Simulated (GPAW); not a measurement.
# How little is enough? Convergence of the optics of BP

Aim: the local-field cutoff that the static response and the spectrum of BP need.

Main program and level: GPAW 26.7.0; DFT, PBE, plane-wave PAW (GPAW data sets), scalar-relativistic, RPA, optical limit.

### 1. Set-up

The structure is cubic, space group F-43m (No. 216). The conventional cell has a = 4.538 Å, b = 4.538 Å, c = 4.538 Å, α = 90.00°, β = 90.00°, γ = 90.00°. Nearest to P lie 4 B at 1.97 Å. Nearest to B lie 4 P at 1.97 Å. Farther neighbours are not listed.

Structure file:

```cif
data_structure
_symmetry_space_group_name_H-M 'F-43m'
_symmetry_Int_Tables_number 216
_cell_length_a 4.5380
_cell_length_b 4.5380
_cell_length_c 4.5380
_cell_angle_alpha 90.000
_cell_angle_beta 90.000
_cell_angle_gamma 90.000
_cell_volume 93.45
loop_
_atom_site_label
_atom_site_type_symbol
_atom_site_symmetry_multiplicity
_atom_site_Wyckoff_symbol
_atom_site_fract_x
_atom_site_fract_y
_atom_site_fract_z
_atom_site_occupancy
P1 P 4 c 0.25000 0.25000 0.25000 1
B1 B 4 a 0.00000 0.00000 0.00000 1
```

### 2. Dielectric function, RPA

Transitions between filled and empty bands, summed over the zone, give the optical response, so mesh, band count and broadening shape it.

The induced potential is part of this response.

The input, df.py:

```python
from gpaw.response.df import DielectricFunction

df = DielectricFunction('full.gpw', frequencies={'type': 'nonlinear', 'domega0': 0.03, 'omega2': 8},
                        ecut=70,
                        eta=0.12,
                        nbands=20,
                        txt='df.txt')
for direction in ['x']:
    df.get_dielectric_function(xc='RPA', direction=direction, filename=f'df_{direction}.csv')
```

On the command line:

```
$ OMP_NUM_THREADS=1 python df.py
```

Numbers of over 12 decimals in the logs are rounded to 6 here.

The program printed:

```text
Using integrator: PointIntegrator
NonLinearFrequencyDescriptor(from 0.000 to 52.646 eV, 472 points)
Nonperiodic BCs:  [False False False]
Using integrator: PointIntegrator
NonLinearFrequencyDescriptor(from 0.000 to 52.646 eV, 472 points)
Nonperiodic BCs:  [False False False]

Calculating chi0 body with:
    Ground state adapter containing:
    Number of spins: 1
    Number of kpoints: 3375
    Number of irreducible kpoints: 120
    Number of completely occupied states: 4
    Number of partially occupied states: 4

    Linear response parametrization:
    q_c: [0.0, 0.0, 0.0]
[...]
Calculating chi0 optical extensions with:
    Ground state adapter containing:
    Number of spins: 1
    Number of kpoints: 3375
    Number of irreducible kpoints: 120
    Number of completely occupied states: 4
    Number of partially occupied states: 4

    Linear response parametrization:
    Number of frequency points: 472
    Planewave cutoff: 70.0
    Number of bands: 20
    Number of planewaves: 27
    Broadening (eta): 0.12
Integrating chi0 head and wings.

Symmetries of q_c:
    Direct symmetries (Uq -> q): 24
    Indirect symmetries (TUq -> q): 24
In total 48 allowed symmetries.

120 groups of equivalent kpoints. 96.444444% reduction.

Integral kind: spectral function wings
```

Run time: 4.9 s. Hardware: 1 thread of AMD EPYC 7B13 (Zen 3), shared host; peak memory 0.21 GiB.

The Im ε, E ∥ x has structure finer than the step of the table below, so its rows give means over 0.5 eV, whole bins alone (the curve runs from 0 to 14.0 eV). Peaks (eV: height): 5.82: 30.4, 6.44: 30.0.

Values under the direct gap are tails of Lorentzian lines. Im ε, E ∥ x against photon energy; means over each step:

```
photon energy (eV)  Im ε, E ∥ x
               0.5       0.0273
               1.0       0.0579
               1.5       0.0960
               2.0        0.150
               2.5        0.242
               3.0        0.481
               3.5         2.17
               4.0         4.23
               4.5         6.86
               5.0         10.3
               5.5         20.3
               6.0         23.7
               6.5         23.3
               7.0         11.8
               7.5         7.26
               8.0         7.29
               8.5         7.65
               9.0         5.23
               9.5         3.26
              10.0         2.67
              10.5         2.98
              11.0         2.84
              11.5         2.25
              12.0         1.51
              12.5         1.56
              13.0         1.47
              13.5         1.32
```

### 3. Local-field cutoff

This series holds local fields. The dielectric matrix grows with this cutoff, and its cost grows faster.

df.py: that of step 2 with these lines changed.

```diff
@@ -3,3 +3,3 @@
 df = DielectricFunction('full.gpw', frequencies={'type': 'nonlinear', 'domega0': 0.03, 'omega2': 8},
-                        ecut=70,
+                        ecut=20,
                         eta=0.12,
```

The other runs of the series differ from it in this setting alone.

```
local-field cutoff  electronic dielectric constant ε∞, mean over x, y and z (by symmetry where fewer were run)  against the last (%)  main peak (eV)  curve against the last (%)   time  memory (GiB)
             20 eV                                                                                       9.422                +10.08            5.76                        14.2  5.1 s           0.2
             35 eV                                                                                       8.938                 +4.42            5.78                         8.1  4.9 s           0.2
             50 eV                                                                                       8.938                 +4.42            5.78                         8.1  4.9 s           0.2
             70 eV                                                                                       8.816                 +3.00            5.79                         5.0  4.9 s          0.21
             90 eV                                                                                       8.577                 +0.22            6.44                         0.3  5.7 s          0.27
            110 eV                                                                                       8.577                 +0.22            6.44                         0.3  5.7 s          0.27
            140 eV                                                                                       8.567                 +0.09            6.44                         0.2  6.8 s          0.37
            180 eV                                                                                        8.56                 +0.01            6.44                         0.0  8.1 s           0.6
            230 eV                                                                                       8.559                 +0.00            6.44                         0.0  9.9 s          0.81
```

The curve's departure is the area between Im ε of a run and of the last, over the area under the last, as far as both reach. Times are for 1 thread of AMD EPYC 7B13 (Zen 3), shared host.

The Im ε has structure finer than the step of the table below, so its rows give means over 0.25 eV, whole bins alone (the curve runs from 0 to 14.0 eV). Peaks (eV: height): 20 eV 5.765: 34.6, 6.387: 32.0; 90 eV 5.816: 28.7, 6.441: 29.6; 230 eV 5.816: 28.5, 6.441: 29.6.

The runs together. The Im ε by photon energy; means over each step:

```
photon energy (eV)   20 eV   90 eV  230 eV
              0.25  0.0149  0.0128  0.0127
              0.50  0.0302  0.0259  0.0258
              0.75  0.0463  0.0397  0.0396
              1.00  0.0639  0.0548  0.0545
              1.25  0.0835  0.0714  0.0711
              1.50   0.106  0.0906  0.0902
              1.75   0.133   0.113   0.113
              2.00   0.166   0.141   0.141
              2.25   0.208   0.177   0.176
              2.50   0.266   0.225   0.224
              2.75   0.353   0.298   0.297
              3.00   0.507   0.428   0.426
              3.25   0.935   0.791   0.786
              3.50    2.14    1.80    1.79
              3.75    4.37    3.69    3.67
              4.00    4.45    3.73    3.71
              4.25    6.39    5.22    5.18
              4.50    7.91    6.51    6.46
              4.75    8.73    7.00    6.96
              5.00    12.3    9.71    9.64
              5.25    15.0    11.6    11.5
              5.50    24.1    18.2    18.1
              5.75    33.0    26.8    26.7
              6.00    24.6    21.8    21.7
              6.25    25.7    21.4    21.3
              6.50    25.8    25.7    25.7
              6.75    15.3    16.2    16.2
              7.00    11.4    11.8    11.8
              7.25    8.79    9.13    9.15
              7.50    7.30    7.27    7.28
              7.75    6.81    6.53    6.53
              8.00    7.90    7.35    7.35
              8.25    8.52    8.14    8.14
              8.50    7.56    7.93    7.94
              8.75    6.17    6.71    6.73
              9.00    4.87    5.39    5.41
              9.25    3.90    4.32    4.33
              9.50    3.11    3.40    3.40
              9.75    2.59    2.70    2.70
             10.00    2.78    2.78    2.78
             10.25    2.74    2.74    2.74
             10.50    3.10    3.07    3.07
             10.75    2.93    3.15    3.16
             11.00    2.71    3.00    3.00
             11.25    2.37    2.65    2.65
             11.50    2.17    2.45    2.45
             11.75    1.58    1.81    1.81
             12.00    1.42    1.52    1.53
             12.25    1.48    1.54    1.54
             12.50    1.56    1.62    1.62
             12.75    1.49    1.61    1.61
             13.00    1.36    1.50    1.51
             13.25    1.33    1.48    1.48
             13.50    1.23    1.38    1.39
             13.75    1.08    1.25    1.26
```

From 90 eV on, the result stays within 1 % of the last run, at 58 % of its time. The whole curve is within 5 % from 70 eV on. The first run holds no local fields at all, since the cutoff lies under the shortest reciprocal vector.

### 4. Summary of results

```
local-field cutoff : 90 eV (8.577, 5.7 s)
```

What this shows: Settings that hold the static response within 1 %: local-field cutoff: 90 eV. The cheapest run is off by 10.1 %. For the whole curve within 5 %: local-field cutoff: 70 eV. The other settings weren't varied here. Convergence concerns the numerics only. Excitons and phonon-assisted transitions are missing; PBE gaps are as a rule too small, which pulls the onset down and ε∞ up. The sum runs over mesh points, so small or evenly spaced maxima can still be ripples of the mesh.

[Machine, clock and banner lines and Python warnings are left out of the logs.]

[Logs are printed without paths, hosts, clocks, repeated set-up lines and the standing remarks that a program may print on its own settings, such as how far it seeks lower states.]

[Hosts, paths, dates, database ids (printed as entryN), source tags and the programs' standing remarks are cut or masked in the printed files.]
